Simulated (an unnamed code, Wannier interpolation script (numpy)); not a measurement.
# Strain and the Hall conductivities of Re

How sensitive is the Hall response of Re to the lattice?

Calculated with the unnamed code; PBE, plane waves, spinors with spin–orbit coupling; Wannier interpolation.

Report form: the programs' logs are mostly left out.

### Step 1. The starting structure

It takes space group P6_3/mmc (No. 194, hexagonal). The conventional cell has a = 2.761 Å, b = 2.761 Å, c = 4.458 Å, α = 90.00°, β = 90.00°, γ = 120.00°. Nearest to Re lie 12 Re at 2.74 to 2.76 Å.

The cell is taken from the Crystallography Open Database. 

### Step 2. The state with spin–orbit coupling, the unnamed code

Without spin–orbit coupling the spin Hall conductivity of a non-magnetic crystal vanishes, so the run uses two-component states. It also sets the energy scale for the windows of the Wannier step. A path through the zone is solved too, as a test for the model.

Contents of input.yaml:

```yaml
crystal:
  lattice:
    - [2.7608, 0.0, 0.0]
    - [-1.3804, 2.3909229348, 0.0]
    - [0.0, 0.0, 4.4582]
  atoms:
    - { symbol: Re, position: [0.3333333333, 0.6666666667, 0.25] }
    - { symbol: Re, position: [0.6666666667, 0.3333333333, 0.75] }
kpoints:
  mp_grid: { grid: [9, 9, 5] }
  band_path:
    path:
      - [0.0, 0.0, 0.0]
      - [0.5, 0.0, 0.0]
      - [0.3333333333, 0.3333333333, 0.0]
      - [0.0, 0.0, 0.0]
      - [0.0, 0.0, 0.5]
      - [0.5, 0.0, 0.5]
    npoints: 15
scf:
  occupations: { method: fermi_dirac, width: 0.05 }
  n_extra_bands: 24
  max_iter: 120
hamiltonian:
  xc: pbe
magnetization:
  noncollinear: true
  spin_orbit: true
output:
  write_bands: true
  eigenvalues: true
checkpoint:
  write: ck
```

The run is started by

```console
> dft run input.yaml --threads 4 --pin off --max-ram 9216MiB --backend cpu --events-out ev --progress --plain --runs-dir out
```

Wall time 3.9 s (4 threads of Intel Xeon Platinum 8559C (Emerald Rapids), shared host); peak memory 0.5 GiB; 11 s of CPU time.

Read from the output:

```yaml
fermi_energy: 23.98 eV
```

The run, held to time reversal, converged; its Fermi energy lies at 23.98 eV on this program's zero.

### Step 3. The Wannier set

The dense sums are done on a tight-binding model made from this coarse mesh. The frozen window covers the Fermi energy, where the model has to be best; the outer window reaches high to give the trial orbitals states to project on.

Trial orbitals: Re 6s, Re 6p and Re 5d (36 spinor functions). The windows are counted from the Fermi energy of the run before: outer to 41.4 eV above it, frozen to 3.0 eV.

input.yaml, the sections that differ from step 2:

```yaml
kpoints:
  mp_grid: { grid: [9, 9, 5] }
checkpoint:
  read: ck
output:
  wannier:
    kmesh: [6, 6, 3]
    projections:
      - { species: Re, l: s, shell: 6 }
      - { species: Re, l: p, shell: 6 }
      - { species: Re, l: d, shell: 5 }
    seedname: w
    disentanglement: { window: [14.0, 65.42], frozen_window: [14.0, 26.98] }
# crystal, scf, hamiltonian, magnetization: as in step 2
```

It took 7.1 s on 4 threads; peak memory 0.64 GiB.

The run wrote the overlaps, projections and energies for the next step.

### Step 4. Interpolation on dense meshes

The spin Berry curvature peaks sharply where spin–orbit coupling splits states near the Fermi energy, so the sum is repeated on finer meshes, and a temperature smooths the occupation step.

A script picks the subspace from the projections, lowers the spread by a short descent, and takes spin and orbital operators from the orthonormalised projections. Pairs of states closer than 0.02 eV are damped in the spin and orbital sums (the key broadening serves the optics alone). Meshes are rounded to multiples of the Wannier mesh, and the results are averaged over the point group, which imposes its zeros and equalities. The tops of the windows are set anew from the energies on the Wannier mesh. The key l_leaves_out drops the listed p shells from the orbital operator. 

Contents of berry.in:

```
seed = w
model = projections
fermi_energy = 23.98247
temperature = 100
threads = 4
electrons = 14
meshes = 30 30 15  60 60 30  90 90 45
reduce_mesh = true
outer_window = 14.0 64.48
frozen_window = 14.0 26.98
subspace_iterations = 15
spread_steps = 150
start = atomic
l_leaves_out = 3 4  # p shells of the metals
broadening = 0.2
bands_file = bands.tsv
path = 0 0 0  0.5 0 0  0.33333333 0.33333333 0  0 0 0  0 0 0.5  0.5 0 0.5
check_window = 1.5
```

The run is started by

```console
> python berry.py berry.in
```

It took 64 s on 4 threads; peak memory 0.51 GiB; 3 min of CPU time.

Counting electrons on the dense mesh moves the Fermi energy by +40 meV from the typed one; the mesh and smearing of the self-consistent run and the miss of the model all enter. All sums of the script use the moved value.

The model follows the run's bands within 1.5 eV of the Fermi energy to 19 meV r.m.s. and 113 meV at worst, inside the 50 and 400 meV that were set as limits.

On the meshes from coarse to fine the spin Hall component z:xy at 100 K reads -227, -196 and -189 (hbar/e) S/cm. The last step changes it by about 4 %.

T = 100 K, mesh [90, 90, 45]. The spin Hall conductivity by shift of the Fermi energy, zero at the neutral filling; values in (hbar/e) S/cm:

```tsv
shift of the Fermi energy (eV)	z:xy	x:yz	y:zx
-1.50	-1181	-1670	-1747
-1.35	-1379	-1638	-1696
-1.20	-1113	-1205	-1364
-1.05	-997	-937	-806
-0.95	-1116	-846	-885
-0.80	-1033	-975	-1126
-0.65	-652	-802	-966
-0.50	-420	-624	-922
-0.35	-316	-467	-876
-0.20	-125	-616	-652
-0.05	-126	-543	-592
0.00	-189	-460	-567
0.05	-257	-421	-525
0.20	-202	-120	-315
0.35	-192	-236	-328
0.50	-241	-364	-310
0.65	-296	-430	-297
0.80	-361	-445	-341
0.95	-349	-469	-302
1.05	-326	-463	-264
1.20	-273	-403	-256
1.35	-205	-371	-252
1.50	-135	-336	-191
```

### Step 5. Self-consistent run, the unnamed code

The cell is changed (axial strain +0.080, counted from the unstrained cell), and the chain is run anew.

The cell differs from the one that the last finished run ended in (a 2.761 → 2.657 Å, b 2.761 → 2.657 Å, c 4.458 → 4.815 Å).

input.yaml, the sections that differ from step 3:

```yaml
crystal:
  lattice:
    - [2.65658104, 0.0, 0.0]
    - [-1.32829052, 2.30066667, 0.0]
    - [0.0, 0.0, 4.814856]
  atoms:
    - { symbol: Re, position: [0.3333333333, 0.6666666667, 0.25] }
    - { symbol: Re, position: [0.6666666667, 0.3333333333, 0.75] }
kpoints:
  mp_grid: { grid: [9, 9, 5] }
  band_path:
    path:
      - [0.0, 0.0, 0.0]
      - [0.4999999998, 2.0e-10, 0.0]
      - [0.3333333332, 0.3333333337, 0.0]
      - [0.0, 0.0, 0.0]
      - [0.0, 0.0, 0.5]
      - [0.4999999998, 2.0e-10, 0.5]
    npoints: 15
output:
  write_bands: true
  eigenvalues: true
checkpoint:
  write: ck
# scf, hamiltonian, magnetization: as in step 3
```

The run is started by

```console
> dft run input.yaml --threads 4 --pin off --max-ram 9216MiB --backend cpu --events-out ev --progress --plain --runs-dir out
```

Run time: 3.2 s. Hardware: 4 threads; peak memory 0.5 GiB.

This step gave:

- Fermi energy: 24.29 eV

The run, held to time reversal, converged; its Fermi energy lies at 24.29 eV on this program's zero.

### Step 6. Overlaps and projections

The Wannier step is made anew for this run.

Trial orbitals: Re 6s, Re 6p and Re 5d (36 spinor functions). The windows are counted from the Fermi energy of the run before: outer to 41.4 eV above it, frozen to 3.0 eV.

input.yaml, the sections that differ from step 5:

```yaml
kpoints:
  mp_grid: { grid: [9, 9, 5] }
checkpoint:
  read: ck
output:
  wannier:
    kmesh: [6, 6, 3]
    projections:
      - { species: Re, l: s, shell: 6 }
      - { species: Re, l: p, shell: 6 }
      - { species: Re, l: d, shell: 5 }
    seedname: w
    disentanglement:
      window: [14.02, 65.72]
      frozen_window: [14.02, 27.29]
      conv_tol: 1.0e-07
      mix: 1.0
    minimise: true
    conv_tol: 1.0e-05
    max_iter: 1500
    write_tb: true
# crystal, scf, hamiltonian, magnetization: as in step 5
```

The job ended after 25 s (4 threads; peak memory 0.93 GiB).

This step gave:

- gauge-invariant spread: 32.62 Å²
- total spread: 42.19 Å²
- line searches of the spread: 106
- subspace iterations: 575
- mean miss of frozen states between mesh points: 0.005055 eV

### Step 7. Berry-phase sums

The script again builds its own model from the overlaps and sums it.

Contents of berry.in:

```
seed = w
model = projections
fermi_energy = 24.29008
temperature = 100
threads = 4
electrons = 14
meshes = 30 30 15  60 60 30  90 90 45
reduce_mesh = true
outer_window = 14.02 65.40
frozen_window = 14.02 27.29
subspace_iterations = 15
spread_steps = 150
start = atomic
broadening = 0.05
bands_file = bands.tsv
path = 0 0 0  0.5 2e-10 0  0.33333333 0.33333333 0  0 0 0  0 0 0.5  0.5 2e-10 0.5
check_window = 1.5
```

The run is started by

```console
> python berry.py berry.in
```

Wall time 66 s (4 threads); peak memory 0.53 GiB.

The model follows the run's bands within 1.5 eV of the Fermi energy to 8.8 meV r.m.s. and 40 meV at worst, inside the 50 and 400 meV that were set as limits.

On the meshes from coarse to fine the spin Hall component z:xy at 100 K reads 82, 121 and 130 (hbar/e) S/cm. The last step changes it by about 7 %.

### Step 8. SCF on spinors, the unnamed code

The cell is changed (axial strain -0.040, counted from the unstrained cell), and the chain is run anew.

The cell differs from the one that the last finished run ended in (a 2.657 → 2.818 Å, b 2.657 → 2.818 Å, c 4.815 → 4.280 Å).

input.yaml, the sections that differ from step 6:

```yaml
crystal:
  lattice:
    - [2.8177297, 0.0, 0.0]
    - [-1.40886485, 2.4402255, 0.0]
    - [0.0, 0.0, 4.279872]
  atoms:
    - { symbol: Re, position: [0.3333333333, 0.6666666667, 0.25] }
    - { symbol: Re, position: [0.6666666667, 0.3333333333, 0.75] }
kpoints:
  mp_grid: { grid: [9, 9, 5] }
  band_path:
    path:
      - [0.0, 0.0, 0.0]
      - [0.5000000001, -1.0e-10, 0.0]
      - [0.3333333334, 0.3333333331, 0.0]
      - [0.0, 0.0, 0.0]
      - [0.0, 0.0, 0.5]
      - [0.5000000001, -1.0e-10, 0.5]
    npoints: 15
output:
  write_bands: true
  eigenvalues: true
checkpoint:
  write: ck
# scf, hamiltonian, magnetization: as in step 6
```

The run is started by

```console
> dft run input.yaml --threads 4 --pin off --max-ram 9216MiB --backend cpu --events-out ev --progress --plain --runs-dir out
```

Elapsed: 2.9 s, on 4 threads; peak memory 0.51 GiB; 11 s of CPU time.

Numbers from this step:

* Fermi energy: 23.96 eV

The run, held to time reversal, converged; its Fermi energy lies at 23.96 eV on this program's zero.

### Step 9. The Wannier set

Trial orbitals: Re 6s, Re 6p and Re 5d (36 spinor functions). The windows are counted from the Fermi energy of the run before: outer to 41.4 eV above it, frozen to 3.0 eV.

input.yaml, the sections that differ from step 8:

```yaml
kpoints:
  mp_grid: { grid: [9, 9, 5] }
checkpoint:
  read: ck
output:
  wannier:
    kmesh: [6, 6, 3]
    projections:
      - { species: Re, l: s, shell: 6 }
      - { species: Re, l: p, shell: 6 }
      - { species: Re, l: d, shell: 5 }
    seedname: w
    disentanglement: { window: [14.01, 65.39], frozen_window: [14.01, 26.96] }
# crystal, scf, hamiltonian, magnetization: as in step 8
```

Elapsed: 7.2 s, on 4 threads; peak memory 0.65 GiB; 16 s of CPU time.

The run wrote the overlaps, projections and energies for the next step.

### Step 10. Sums over the zone

Contents of berry.in:

```
seed = w
model = projections
fermi_energy = 23.95816
temperature = 100
threads = 4
electrons = 14
meshes = 30 30 15  60 60 30  90 90 45
reduce_mesh = true
outer_window = 14.01 63.78
frozen_window = 14.01 26.96
subspace_iterations = 15
spread_steps = 150
start = atomic
l_leaves_out = 3 4  # p shells of the metals
broadening = 0.1
bands_file = bands.tsv
path = 0 0 0  0.5 -1e-10 0  0.33333333 0.33333333 0  0 0 0  0 0 0.5  0.5 -1e-10 0.5
check_window = 1.5
```

The run is started by

```console
> python berry.py berry.in
```

The job ended after 66 s (4 threads; peak memory 0.51 GiB).

The model follows the run's bands within 1.5 eV of the Fermi energy to 20 meV r.m.s. and 155 meV at worst, inside the 50 and 400 meV that were set as limits.

On the meshes from coarse to fine the spin Hall component z:xy at 100 K reads -210, -210 and -202 (hbar/e) S/cm. The last step changes it by about 4 %.

### Step 11. The runs together

```tsv
run	spin Hall conductivity ((hbar/e) S/cm)	miss along the path near the Fermi energy, r.m.s. (eV)	core-minutes
unstrained	-189	0.0193	5.0
axial strain +0.080	130	0.00877	6.2
axial strain -0.040	-202	0.0200	5.1
```

The runs together, line x:yz. Table of spin Hall conductivity, x:yz by shift of the Fermi energy, zero at the neutral filling; values in (hbar/e) S/cm:

```tsv
shift of the Fermi energy (eV)	unstrained	axial strain +0.080	axial strain -0.040
-1.50	-1670	-1317	-1579
-1.40	-1730	-1297	-1546
-1.30	-1469	-1281	-1263
-1.20	-1205	-1160	-921
-1.10	-1036	-994	-647
-1.00	-779	-777	-299
-0.90	-960	-756	-256
-0.80	-975	-719	-109
-0.65	-802	-707	66.4
-0.55	-658	-715	-223
-0.45	-583	-712	-286
-0.35	-467	-779	-305
-0.25	-556	-913	-543
-0.15	-650	-1005	-529
-0.05	-543	-1068	-458
0.00	-460	-1116	-503
0.05	-421	-1122	-519
0.15	-191	-1207	-516
0.25	-137	-1273	-234
0.35	-236	-1206	-128
0.45	-339	-920	-289
0.55	-385	-815	-382
0.65	-430	-740	-390
0.80	-445	-711	-337
0.90	-458	-773	-303
1.00	-459	-781	-243
1.10	-440	-794	-165
1.20	-403	-714	-115
1.30	-370	-725	-126
1.40	-348	-682	-112
1.50	-336	-649	-109
```

The three components z:xy, x:yz and y:zx, in (ħ/e) S/cm:

```tsv
run	z:xy	x:yz	y:zx
unstrained	-189	-460	-567
axial strain +0.080	130	-1116	-496
axial strain -0.040	-202	-503	-551
```

### Step 12. Results

- spin Hall conductivity z:xy, unstrained: -189 (hbar/e) S/cm
- spin Hall conductivity z:xy, axial strain +0.080: 130 (hbar/e) S/cm, in doubt
- spin Hall conductivity z:xy, axial strain -0.040: -202 (hbar/e) S/cm

**Reading.** The component that moves most, x:yz, spans -1116 to -460 (ħ/e) S/cm over the 3 runs whose values stand, and z:xy spans -202 to 130. Atoms moved with the cell and were not relaxed. In doubt for axial strain +0.080: the spin Hall value (on the coarsest mesh the averaging over the point group removed a part that isn't small against it). The key l_leaves_out is set in some of the runs alone, so the orbital Hall values in their logs rest on different operators. Some of the Wannier steps also ran the program's own minimisation, which adds to their cost and isn't used in the sums. Axial strain changes the main axis by the stated share at fixed volume. Only the intrinsic part is computed; wherever there are carriers, scattering adds side-jump and skew parts of either sign.

[Logs and program files are shortened in this print: banners, set-up blocks, solver, clock and traceback lines can be left out without a mark of their own.]

[Logs are printed without paths, hosts, clocks, repeated set-up lines and the standing remarks that a program may print on its own settings, such as how far it seeks lower states.]

[Hosts, paths, dates, database ids (printed as entryN), source tags and the programs' standing remarks are cut or masked in the printed files.]

[Where a cell is said to come from a database of computed structures, the database is the Materials Project.]

[Lattice constants of own cells that a recipe calls measured were typed without a cited source.]
